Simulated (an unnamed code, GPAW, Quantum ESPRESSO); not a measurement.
# Monolayer H-WS2: surface electronic structure

Aim: the bands that angle-resolved photoemission would see on monolayer H-WS2, and the vacuum level.

From the literature, measured:
- Spin–orbit splitting, valence band splitting at K: 0.42 eV (k-resolved PEEM (microARPES), EDC fits; transferred single layer on hBN flake, annealed in UHV). “Imaging microscopic electronic contrasts at the interface of single-layer WS2 with oxide and boron nitride substrates”, 2019, arxiv:1903.10400.
- Band energy, valence band maximum at K above the local valence band maximum at Gamma: 0.2 eV (k-resolved PEEM (microARPES), EDC fits; transferred single layer; same offset found on SiO2, TiO2 and hBN; one value quoted for all three substrates (hBN, SiO2, TiO2); bands strongly broadened on the oxides). “Imaging microscopic electronic contrasts at the interface of single-layer WS2 with oxide and boron nitride substrates”, 2019, arxiv:1903.10400.
- Spin–orbit splitting, valence band maximum at K, twist angle 43 deg: 430 meV (nano-ARPES; CVD monolayer flake 2 transferred onto epitaxial graphene; 70 K; Transferred flake on graphene, tensile strain inferred from DFT comparison; splitting varies with twist angle). “Strain and Spin-Orbit Coupling Engineering in Twisted WS2/Graphene Heterobilayer”, 2021, pmc:8625993.

Calculated with the unnamed code, Quantum ESPRESSO 7.5 and GPAW 26.7.0; DFT, PBEsol, plane-wave PAW, default files, scalar-relativistic, in the first sound run; inputs show where later runs differ.

## (1) Set-up

The cell holds 3 atoms: 2 S and 1 W. Cell: a = 3.124 Å, b = 3.124 Å, c = 18.130 Å, α = 90.0°, β = 90.0°, γ = 120.0°. It derives from WS2. How the cell was made: sheets cut from a layered crystal; 1 sheet. Regions: L1, 1 atom (1 S); L2, 1 atom (1 W); L3, 1 atom (1 S). Vacuum lies along c.

## (2) Bands by layer

The main run: bands along the zone's path, the projected DOS and the planar potential.

Contents of input.yaml:

```yaml
crystal:
  lattice:
    - [3.1241534127, 0.0, 0.0]
    - [-1.5620767064, 2.7055962208, 0.0]
    - [0.0, 0.0, 18.130357]
  atoms:
    - { symbol: S, position: [0.0, 0.0, 0.5863991972] }
    - { symbol: W, position: [0.6666666667, 0.3333333333, 0.4996328051] }
    - { symbol: S, position: [0.0, 0.0, 0.4129311637] }
kpoints:
  mp_grid: { grid: [12, 12, 1] }
scf:
  occupations: { method: fermi_dirac, width: 0.02 }
  n_extra_bands: 8
hamiltonian:
  xc: pbesol
  pseudopotentials: { kind: paw }
output:
  forces: true
  write_potential: true
  volumetric_format: []
  efg: { contact_densities: true }
  dos:
    projected: true
    de: 0.05
    e_range: [-30, 12]
    method: { smearing: { sigma: 0.12, scheme: gaussian } }
  eigenstates:
    kpoints:
      - [0.33333333, 0.33333333, 0.0]
      - [0.31666667, 0.31666667, 0.0]
      - [0.3, 0.3, 0.0]
      - [0.28333333, 0.28333333, 0.0]
      - [0.26666667, 0.26666667, 0.0]
      - [0.25, 0.25, 0.0]
      # [... 40 more points ...]
      - [0.36666667, 0.26666667, 0.0]
      - [0.35, 0.3, 0.0]
    e_range: [-8.0, 6.0]
    unfold:
      supercell_matrix: [[1, 0, 0], [0, 1, 0], [0, 0, 1]]
      layers:
        axis: 3
        edges: [0.192306, 0.434607, 0.466572, 0.532759, 0.565222, 0.807024]
```

On the command line:

```
dft run input.yaml --threads 8 --pin off --max-ram 14336MiB --backend cpu --events-out ev --progress --plain --runs-dir out
```

Numbers of over 12 decimals in the logs are rounded to 6 here.

The log of the run:

```text
scf.n_extra_bands = 8 over 13 filled bands (N_el = 26.0): the run solves 21 bands
W: output.efg is read without spin–orbit coupling, which moves field gradients at and beside such atoms by some per cent and up to a factor of two; PAW files take it under magnetization.noncollinear and magnetization.spin_orbit
Engine: dft, x86_64-unknown-linux-gnu
Pseudopotentials: kind: paw
Pseudopotential: S, paw, valence charge 6, recommended cutoff 420 eV (normal), S.paw
Pseudopotential: W, paw, valence charge 14, recommended cutoff 420 eV (normal), W.paw
Functional definition: PBEsol
  exchange = pbesol_x
  correlation = pbesol_c
Crystal: 3 atoms, lattice volume = 153.250 Å³
Basis set: ecut = 420 eV, 2989 PW (Γ), exchange–correlation on 48×48×250 points (8 copies of the dense FFT grid, shifted against one another)
Bands: 21, of which v1, the nominal top of the filled ones, is band 13 counted from 1 (12 counted from 0)
Symmetry: 6 space group operations
Space group: P3m1 (ITA 156), of the structure as read, at distance tolerance 5.4e-5 Å
k-points: 19 of 144 (time reversal used)
Non-local potential: S, projectors of the file, l = 0: 2, l = 1: 2, l = 2: 2
Non-local potential: W, projectors of the file, l = 0: 3, l = 1: 2, l = 2: 2, l = 3: 1
PAW form: soft (Blöchl's): semilocal exchange-correlation on the pseudo side does not see the compensation charge
PAW frozen core: S, regenerated for the run's functional, and the local potential with it (the file was generated under x = pbe(κ = 0.804, μ = 0.219515), c = pbe(β = 0.066725))
PAW frozen core: W, regenerated for the run's functional, and the local potential with it (the file was generated under x = pbe(κ = 0.804, μ = 0.219515), c = pbe(β = 0.066725))
PAW one-centre angular grid: S, 110 points (default); XC on 64 Gauss nodes
PAW one-centre angular grid: W, 590 points (default); XC on 64 Gauss nodes
Initial density: superposition of atomic densities (neutral atoms: chi_scale 0, normalization atom), corrected by the library's trained network
Initial wavefunctions: pseudopotential atomic-orbital guess
Functional: x = pbesol(κ = 0.804, μ = 0.123457), c = pbesol(β = 0.046)
SCF iter   1: F=—  HF=-12029.061041 eV  |F-HF|=—  |Δ(HF+E_count)|=         —  Δρ=5.70e-3  dr2=1.17e-1  ethr=1.77e-3  ⟨swp⟩=9.4  Hψ=2840  notcnv=0
preconditioner: auto → none  [insulator: Δε(μ)=2.014 eV  Ē_g=10.919 eV  σ=0.020 eV  W_gap=1.00  n_scr=10 (ndim 8)  ℏωp=12.7 eV  f_vac=0.631  D(μ)=0.00/eV (n_scr^D=0)  ε∞_Penn≈2.4]
SCF iter   2: F=—  HF=-12029.110728 eV  |F-HF|=—  |Δ(HF+E_count)|=   4.97e-2  Δρ=8.27e-3  dr2=4.01e-1  ethr=4.51e-4  ⟨swp⟩=3.7  Hψ=898  notcnv=0  defer=68  recentre
SCF iter   3: F=—  HF=-12029.046409 eV  |F-HF|=—  |Δ(HF+E_count)|=   6.43e-2  Δρ=2.02e-3  dr2=4.73e-3  ethr=4.51e-4  ⟨swp⟩=3.0  Hψ=609  notcnv=0  defer=68
SCF iter   4: F=—  HF=-12029.049705 eV  |F-HF|=—  |Δ(HF+E_count)|=   3.30e-3  Δρ=4.81e-4  dr2=2.54e-4  ethr=1.82e-5  ⟨swp⟩=2.1  Hψ=745  notcnv=0  defer=68
SCF iter   5: F=—  HF=-12029.049949 eV  |F-HF|=—  |Δ(HF+E_count)|=   2.45e-4  Δρ=2.38e-4  dr2=4.79e-4  ethr=9.78e-7  ⟨swp⟩=2.6  Hψ=602  notcnv=0  defer=68
SCF iter   6: F=—  HF=-12029.049918 eV  |F-HF|=—  |Δ(HF+E_count)|=   3.10e-5  Δρ=1.43e-4  dr2=1.02e-4  ethr=9.78e-7  ⟨swp⟩=2.3  Hψ=425  notcnv=0  defer=68
SCF iter   7: F=—  HF=-12029.049916 eV  |F-HF|=—  |Δ(HF+E_count)|=   2.65e-6  Δρ=4.02e-5  dr2=9.04e-6  ethr=3.93e-7  ⟨swp⟩=1.6  Hψ=367  notcnv=0  defer=68
SCF iter   8: F=—  HF=-12029.049797 eV  |F-HF|=—  |Δ(HF+E_count)|=   1.18e-4  Δρ=9.77e-6  dr2=1.25e-7  ethr=3.48e-8  ⟨swp⟩=2.4  Hψ=470  notcnv=0  defer=68
SCF iter   9: F=-12029.049797 eV  HF=-12029.049797 eV  |F-HF|=1.09e-8  |Δ(HF+E_count)|=   6.19e-8  Δρ=2.17e-6  dr2=1.83e-8  ethr=3.85e-10  ⟨swp⟩=20.1  Hψ=3730  notcnv=0
SCF 1 converged in 9 iterations: F = -12029.049797 eV  dr2 = 1.83e-8
  greatest PAW one-centre occupation: 1.000 electrons in one spin orbital (limit 2), on the W atom at site 1 (counted from 0), in its partial waves of l = 0
NSCF: frozen V_eff on 48 k-points
SCF converged after 9 iterations
Free energy (F): -12029.049797 eV
Harris-Foulkes:  -12029.049797 eV  (|F-HF|=1.09e-8)
Internal energy: -12029.049797 eV  (E = F + TS)
E sigma→0 (E₀):  -12029.049797 eV
Fermi energy:    1.067408 eV
--- Per-component energies (eV) ---
  E_band       = -472.205667
  E_kinetic    = 667.915845
  E_local      = -14120.642074  (includes V_loc(G=0)·N_el)
  E_nonlocal   = 60.341261
  E_hartree    = 6736.506840
  E_xc         = -459.016527
  E_vxc        = -415.354951  (∫ρ·V_xc dr)
  E_paw        = -9604.588451  (= ΣΔE_a)
  E_vpaw       = -137.477574  (= ΣTr[D̂ρ^β])
  E_aug_tail   = -0.000065  (compensation charges beyond the density's cutoff)
  E_ewald      = 4690.087683
  E_core_change = 0.345691  (= ΣΔE_core)
  E_smearing   = -0.000000  (= −TS)
  E_closure    = -0.000000  (closes the sum)
  Σ components = -12029.049797   (vs F -12029.049797, Δ=0.00e0)
--- Forces (eV/Å), atoms counted from 1 ---
  atom   1  S      0.00000000     0.00000000     0.03657958
  atom   2  W     -0.00000000    -0.00000000     0.02010027
  atom   3  S      0.00000000     0.00000000    -0.05665019
  max |Σ_I F_I| component: 2.97e-5 eV/Å
--- PAW observables at the nuclei: V_zz in 10²¹ V/m², potentials from the cell's mean, atoms counted from 1 ---
  atom   1  S  V_zz =    -4.753136   η = 0.0000   by run symmetry: allowed
            electrostatic potential = -1625.923933 V   contact ρ = 19703.237150 e/Å³
  atom   2  W  V_zz =   -16.791833   η = 0.0000   by run symmetry: allowed
            electrostatic potential = -14793.629786 V   contact ρ = 8810863.933157 e/Å³
  atom   3  S  V_zz =    -4.773466   η = 0.0000   by run symmetry: allowed
            electrostatic potential = -1625.923777 V   contact ρ = 19703.222866 e/Å³
--- Band table (eV; the first three rows and the last of 19) ---
  k-point 0: bands = [... 9 lower, -2.1795, -1.4359, -1.4359, -0.1288, 3.1279, 3.1279, 3.2870, 3.2870, ... 4 higher]
  k-point 1: bands = [... 9 lower, -2.5453, -1.6308, -1.2880, -0.1693, 2.9557, 3.0137, 3.1736, 3.3551, ... 4 higher]
  k-point 2: bands = [... 9 lower, -2.2774, -2.0819, -1.3210, -0.3951, 2.4606, 2.9320, 3.0142, 3.8686, ... 4 higher]
  k-point 18: bands = [... 9 lower, -3.8262, -3.2750, -2.3719, 0.0838, 2.1178, 3.3375, 4.2837, 5.9626, ... 4 higher]
```

Elapsed: 3.2 s, on 8 threads of AMD EPYC 7B13 (Zen 3), shared host; peak memory 0.64 GiB; 19 s of CPU time.

Numbers from this step:

```
free energy                                                         : -12029.0498 eV
Fermi energy                                                        : 1.067 eV
symmetry operations                                                 : 6
gap on the k-mesh                                                   : 1.990 eV
zero of energy                                                      : valence-band maximum
share of occupied states in no projected shell                      : 0.0132 of the occupied states in the window
ionisation potential, upper face                                    : 5.713 eV
upper vacuum level less the lowest empty level (Kohn–Sham affinity) : 3.723 eV
ionisation potential, lower face                                    : 5.713 eV
```

A(k,E), total over k along the path and E. Zero: valence-band maximum.

Values in eV⁻¹, 12 rows by 16 columns, each cell a mean:
```
0.7 0.2 0.4 0.9 0.6 0.1 0.2 0.2 0.2 0.8 1.0 1.2 1.6 1.8 0.6 0.8
1.1 1.8 1.8 0.8 0.6 1.5 2.4 2.0 1.2 1.0 1.0 1.4 1.9 1.4 1.7 1.1
0.7 1.0 1.0 1.5 2.6 2.4 1.4 1.9 2.6 2.0 1.8 1.3 0.4 0.7 1.0 0.7
0.4 0.1 0.2 0.8 0.2 0.1 0.1 0.1 0.1 0.1 0.1 0.0 0.0 0.0 0.1 0.4
0.2 0.1 0.0 0.1 0.1 0.1 0.1 0.1 0.1 0.1 0.0 0.0 0.0 0.0 0.1 0.2
0.8 0.9 0.7 0.5 0.9 1.0 1.0 1.0 1.0 0.5 0.1 0.1 0.4 0.9 0.9 0.8
0.1 0.2 1.2 1.5 1.1 1.4 1.9 1.8 1.2 1.7 2.0 1.9 1.6 0.6 0.1 0.1
1.0 0.9 0.6 1.0 1.6 2.0 2.1 2.0 1.9 1.7 1.0 1.0 1.0 1.5 1.2 1.0
1.3 1.8 1.4 1.2 1.4 1.4 0.9 1.1 1.5 0.6 0.8 1.0 1.0 1.0 1.7 1.4
1.7 1.2 1.5 1.7 0.9 0.1 0.0 0.1 0.5 1.5 1.6 1.0 1.0 1.0 1.1 1.5
1.1 1.0 1.2 1.0 0.4 0.1 0.0 0.0 0.1 0.8 0.7 1.0 1.0 1.0 0.7 1.0
1.0 0.9 0.4 0.1 0.6 0.9 0.9 0.9 0.9 0.3 0.6 0.9 0.8 0.9 1.3 1.0
```
Columns: k along the path (Å⁻¹) from 0 to 3.17; rows upwards: E (eV) from -6.72 to 4.96.

A(k,E), top over k along the path and E. Zero: valence-band maximum.

Values in eV⁻¹, 12 rows by 16 columns, each cell a mean:
```
0.10 0.02 0.08 0.22 0.14 0.04 0.07 0.05 0.04 0.20 0.24 0.30 0.37 0.41 0.10 0.11
0.27 0.29 0.25 0.13 0.15 0.39 0.68 0.53 0.30 0.21 0.21 0.23 0.21 0.15 0.32 0.26
0.05 0.13 0.18 0.27 0.59 0.63 0.38 0.51 0.65 0.45 0.32 0.14 0.03 0.05 0.06 0.05
0.02 0.01 0.05 0.17 0.06 0.02 0.02 0.02 0.03 0.03 0.02 0.01 0.01 0.01 0.01 0.02
0.02 0.01 0.01 0.01 0.02 0.02 0.02 0.02 0.02 0.01 0.01 0.01 0.01 0.01 0.01 0.02
0.10 0.12 0.11 0.09 0.18 0.20 0.21 0.20 0.19 0.10 0.02 0.03 0.08 0.17 0.13 0.10
0.02 0.06 0.35 0.41 0.33 0.36 0.39 0.40 0.34 0.45 0.44 0.44 0.42 0.16 0.03 0.02
0.29 0.29 0.18 0.25 0.32 0.38 0.42 0.38 0.34 0.34 0.31 0.32 0.30 0.47 0.39 0.30
0.44 0.55 0.38 0.29 0.33 0.24 0.12 0.16 0.30 0.15 0.18 0.21 0.21 0.25 0.52 0.48
0.45 0.33 0.40 0.41 0.15 0.02 0.01 0.01 0.08 0.35 0.45 0.26 0.22 0.23 0.26 0.41
0.31 0.27 0.29 0.22 0.09 0.01 0.01 0.01 0.02 0.17 0.17 0.31 0.34 0.30 0.20 0.30
0.25 0.24 0.10 0.02 0.14 0.20 0.20 0.20 0.20 0.06 0.14 0.24 0.23 0.26 0.35 0.26
```
Columns: k along the path (Å⁻¹) from 0 to 3.17; rows upwards: E (eV) from -6.72 to 4.96.

A(k,E), middle over k along the path and E. Zero: valence-band maximum.

Ten even steps from '0' (0.01 eV⁻¹) to '9' (1.76 eV⁻¹), each cell a mean:
```
000002210000000000022223322000
541000011000000002200122242245
026730001210000210122124567510
222368632369997433212898752122
014310256641013554687310014410
541023332000000012200000000145
000000000000000000000000000000
000000000000000000000000000000
000000000000000000000000000000
552000000112221100000000001355
003442132100000122000000233200
000012310011111001344543100000
000000000023432101331000000000
111000234411111353000111111111
000011001368986301210000000000
000100111241114310001111111100
222111112300000231000000000022
112223221000000013222222233221
000011100000000000111100000000
000112320000000001200000010000
112110003200000232121000000221
000000000123333100000111110000
```
Columns: k along the path (Å⁻¹) from 0 to 3.17; rows upwards: E (eV) from -6.72 to 4.96.

Peaks of A(k,E) at the labelled points: for each region the eleven nearest the zero at most, each over 6 % of that point's highest, and the highest may be left out; weight and spread sum the levels within three half widths or 0.3 eV, so near peaks share levels. Peaks of the spectral function, the first 40 of 79 rows:

```tsv
point	weight on	E (eV)	A (1/eV)	weight near the peak	rms spread of levels (eV)
K	total	-6	4.087	1	0
K	total	-5.54	4.127	1	0
K	total	-4.66	4.087	1	0
K	total	-3.92	4.112	1	0
K	total	-3.36	4.116	1	0
K	total	-2.46	4.039	1	0
K	total	0	3.993	1	0
K	total	2.04	3.958	1	0
K	total	3.26	3.975	1	0
K	total	4.2	4.021	1	0
K	top	-6	0.984	0.238	0
K	top	-5.54	1.266	0.309	0
K	top	-4.66	1.121	0.274	0
K	top	-3.92	1.087	0.262	0
K	top	-3.36	1.594	0.391	0
K	top	-2.46	1.206	0.298	0
K	top	0	0.45	0.112	0
K	top	2.04	0.16	0.039	0
K	top	3.26	1.047	0.265	0
K	top	4.2	0.562	0.139	0
K	middle	-6	0.71	0.176	0
K	middle	-5.54	0.311	0.071	0
K	middle	-4.66	0.821	0.201	0
K	middle	-3.92	1.358	0.339	0
K	middle	-3.36	0.194	0.039	0
K	middle	-2.46	0.707	0.175	0
K	middle	0	2.614	0.656	0
K	middle	2.04	2.491	0.631	0
K	middle	3.26	1.252	0.311	0
K	middle	4.2	2.323	0.581	0
Γ	total	-6.58	3.975	1	0
Γ	total	-2.82	8.023	2	0
Γ	total	-2.26	4.21	1	0
Γ	total	-1.52	8.042	2	0
Γ	total	-0.22	4.026	1	0
Γ	total	3.04	9.578	4	0.08
Γ	total	3.2	9.582	4	0.08
Γ	top	-6.58	0.897	0.226	0
Γ	top	-2.82	0.935	0.228	0
Γ	top	-2.26	1.281	0.314	0
```

The DOS has structure finer than the step of the table below, so its rows give means over 1 eV, whole bins alone (the curve runs from -16.7 to 6.16 eV). Peaks (eV: height): total -12.4: 4.30, -4.4: 4.85, -3.6: 4.28, 2.9: 4.76; S 3p -4.4: 2.74, -3.6: 2.85, -2.0: 3.04, -1.3: 2.02; W 5d -4.4: 1.37, -0.9: 1.56, 3.0: 2.91, 3.5: 2.27; S 3s -12.4: 3.37, -4.4: 0.431; W 6s -14.5: 0.218, -14.1: 0.230, -13.6: 0.215, 5.6: 0.366.

* holds the states left over by the projection beside any projected weight of its own. DOS against E, zero at the valence-band maximum; means over each step; values in states/eV/cell:

```tsv
E (eV)	total	S 3p	W 5d	S 3s	W 6s	W 6p*
-16	0	0	0	0	0	0
-15	0.206	0.00723	0.00105	0.118	0.0798	6.3e-4
-14	0.529	0.0305	0.0138	0.338	0.141	0.00479
-13	2.26	0.0815	0.253	1.81	0.0933	0.0239
-12	1.00	0.0170	0.188	0.785	0.00539	0.00551
-11	0	0	0	0	0	0
-10	0	0	0	0	0	0
-9	0	0	0	0	0	0
-8	0	0	0	0	0	0
-7	0.222	0.137	0.0457	0.0128	0.0224	0.00411
-6	2.07	1.20	0.639	0.0744	0.118	0.0375
-5	1.62	1.01	0.421	0.101	0.0458	0.0330
-4	2.61	1.60	0.747	0.148	0.0588	0.0538
-3	2.03	1.22	0.728	0.0243	0.00859	0.0437
-2	2.78	2.00	0.634	0.0826	0.00902	0.0597
-1	2.16	1.07	0.978	0.0292	0.0224	0.0613
0	0.516	0.149	0.342	0.00626	0.00460	0.0137
1	0	0	0	0	0	0
2	1.09	0.399	0.598	0.0120	0.0205	0.0600
3	3.58	1.11	2.16	0.0756	0.0442	0.190
4	1.90	0.629	1.01	0.0688	0.0201	0.169
5	1.46	0.546	0.596	0.0693	0.0543	0.197
```

This run's widths, added to any smearing of the DOS itself: Gaussian 0.3 eV, Lorentzian 0.2 eV plus 0.05 an eV of depth. The intensity by binding energy, zero at the valence-band maximum; values in % of the maximum within 13 eV:

```tsv
binding energy (eV)	21.2 eV	60 eV	1486.7 eV	8047.8 eV
-1.0	2.67	2.72	2.85	2.65
-0.5	5.22	5.03	5.40	5.10
0.0	25.8	22.7	25.8	25.3
0.5	81.8	71.9	81.4	79.8
1.0	89.3	84.4	89.8	84.5
1.5	57.2	69.0	59.7	46.9
2.0	82.0	97.4	86.7	69.9
2.5	68.4	74.3	70.8	60.8
3.0	64.9	68.2	66.5	58.2
3.5	84.8	92.4	88.0	75.6
4.0	59.3	66.5	64.7	57.1
4.5	72.2	82.7	82.3	74.9
5.0	43.4	49.7	47.9	42.2
5.5	57.3	62.5	61.0	54.5
6.0	54.2	59.3	58.6	54.0
6.5	27.4	31.5	30.9	28.8
7.0	9.51	11.3	11.2	10.5
7.5	4.15	5.15	5.38	5.12
8.0	2.50	3.38	3.76	3.67
8.5	1.73	2.67	3.17	3.20
9.0	1.29	2.38	3.06	3.19
9.5	1.01	2.39	3.31	3.55
10.0	0.814	2.69	4.00	4.38
10.5	0.674	3.45	5.43	6.05
11.0	0.569	5.19	8.55	9.62
11.5	-	9.88	16.7	18.9
12.0	-	25.4	43.3	48.9
12.5	-	49.5	85.3	96.8
13.0	-	41.0	72.1	83.1
13.5	-	22.9	41.1	49.0
14.0	-	13.4	24.5	30.6
14.5	-	8.74	16.3	21.3
15.0	-	5.28	9.87	13.0
15.5	-	2.94	5.34	6.81
16.0	-	1.89	3.31	4.10
16.5	-	1.36	2.33	2.82
```

Maxima picked by a test of local sharpness, so broad peaks and shoulders can be missing; peaks within 0.45 eV of a curve's cut are left out. Valence peaks, by row:

```tsv
photon energy (eV)	binding energy (eV)	height (% of the maximum within 13 eV)	main shell	its share (%)
21.2	5.716	62.9	W 5d	76.38
21.2	4.416	74.42	W 5d	74.11
21.2	3.516	85.48	W 5d	74.7
21.2	2.116	85.31	W 5d	68.94
21.2	0.8164	100	W 5d	89.05
60	12.62	50.85	S 3s	66.44
60	5.716	67.85	W 5d	53.62
60	4.416	84.94	W 5d	49.13
60	3.516	93.24	W 5d	51.81
60	2.066	100	S 3p	53.83
60	0.8164	89.99	W 5d	74.82
1487	12.62	87.99	S 3s	75.87
1487	5.716	66.91	W 5d	69.52
1487	4.416	84.58	W 5d	63.08
1487	3.516	88.75	W 5d	69.59
1487	2.116	90.07	W 5d	63.13
1487	0.8164	100	W 5d	86.07
8048	12.62	100	S 3s	76.58
8048	5.766	60.81	W 5d	79.38
8048	4.416	76.96	W 5d	72.26
8048	3.516	76.14	W 5d	84.54
8048	2.116	73.56	W 5d	80.58
8048	0.8164	96.77	W 5d	92.72
```

From the valence-band maximum. Planar mean, electrostatic potential against z:

```tsv
z (Å)	planar mean, electrostatic potential (eV)
0.0	5.71
0.5	5.71
1.0	5.71
1.5	5.71
2.0	5.71
2.5	5.71
3.0	5.71
3.5	5.71
4.0	5.71
4.5	5.71
5.0	5.69
5.5	5.61
6.0	5.23
6.5	3.34
7.0	-4.17
7.5	-8.30
8.0	-7.36
8.5	-11.1
9.0	-18.1
9.5	-13.3
10.0	-6.87
10.5	-8.43
11.0	-5.93
11.5	2.19
12.0	5.01
12.5	5.57
13.0	5.68
13.5	5.71
14.0	5.71
14.5	5.71
15.0	5.71
15.5	5.71
16.0	5.71
16.5	5.71
17.0	5.71
17.5	5.71
```

Shapes are the site's partial DOS without matrix elements, which overweights lines from ligand s bands. The intensity by emission energy less the core level's binding energy, zero at the valence-band maximum; read off at these points; values in % of the unpolarised maximum:

```tsv
emission energy less the core level's binding energy (eV)	S K-beta	S K-beta, E along x	S K-beta, E along y	S K-beta, E along z	S L2,3	W L-beta5
-16.50	0.555	0.529	0.529	0.606	2.08	9.60
-16.00	0.668	0.626	0.626	0.751	3.08	10.8
-15.50	0.858	0.782	0.782	1.01	5.32	12.3
-15.00	1.19	1.05	1.05	1.45	10.7	14.0
-14.50	1.66	1.49	1.49	2.00	18.3	16.0
-14.00	2.22	2.05	2.05	2.54	27.8	18.1
-13.50	2.88	2.73	2.73	3.16	48.3	20.1
-13.00	3.47	3.29	3.29	3.84	84.9	21.8
-12.50	3.29	3.01	3.01	3.86	95.7	23.1
-12.00	2.42	2.21	2.21	2.84	47.1	23.8
-11.50	1.85	1.77	1.77	2.03	16.2	24.2
-11.00	1.72	1.70	1.70	1.77	7.50	24.6
-10.50	1.81	1.83	1.83	1.78	4.39	25.3
-10.00	2.05	2.10	2.10	1.96	2.91	26.6
-9.50	2.45	2.53	2.53	2.27	2.10	28.6
-9.00	3.05	3.20	3.20	2.77	1.61	31.5
-8.50	4.02	4.27	4.27	3.54	1.30	35.5
-8.00	5.72	6.17	6.17	4.83	1.12	40.6
-7.50	9.24	10.2	10.2	7.36	1.10	46.9
-7.00	18.0	20.2	20.2	13.4	1.65	54.1
-6.50	35.3	39.8	39.8	26.3	3.67	62.1
-6.00	54.1	60.4	60.4	41.3	4.83	70.2
-5.50	60.2	66.9	66.9	46.8	4.55	77.8
-5.00	61.9	63.0	63.0	59.7	5.92	84.7
-4.50	74.7	65.5	65.5	93.2	13.3	90.5
-4.34	76.5	66.8	66.8	95.7	12.8	92.1
-4.00	77.5	73.5	73.5	85.7	7.60	95.1
-3.50	83.4	88.3	88.3	73.6	4.50	98.2
-3.00	75.9	79.4	79.4	68.8	2.35	99.8
-2.50	84.3	77.8	77.8	97.4	3.84	99.8
-2.00	99.8	84.3	84.3	131	5.98	98.1
-1.50	85.4	71.9	71.9	112	2.79	94.6
-1.00	60.4	52.6	52.6	76.0	2.37	89.1
-0.50	36.9	32.4	32.4	46.1	1.78	81.5
0.00	17.9	15.5	15.5	22.8	0.544	72.1
0.50	8.46	7.50	7.50	10.4	0.215	62.1
1.00	5.16	4.64	4.64	6.20	0.176	52.5
```

Sums over each group's atoms; left-over states aren't shared out by site. Site centres, by row:

```tsv
group	element	shell	occupied states	centre of occupied part (eV)	centre up to the window's top (eV)
layer 1	S	3s	1.763	-11.7	-10.58
layer 1	S	3p	4.263	-3.535	-1.792
layer 2	W	6s	0.6097	-9.554	-4.567
layer 2	W	5d	4.991	-3.888	-0.4284
layer 3	S	3s	1.763	-11.71	-10.58
layer 3	S	3p	4.263	-3.537	-1.793
```

(Continued in part 2 of 7.)

[Logs are printed without paths, hosts, clocks, repeated set-up lines and the standing remarks that a program may print on its own settings, such as how far it seeks lower states.]

[Hosts, paths, dates, database ids (printed as entryN), source tags and the programs' standing remarks are cut or masked in the printed files.]

[Maps of the electrostatic potential energy from the unnamed code leave out the sawtooth potential of an applied field or a dipole correction, so their vacuum need not be flat; work functions include it.]
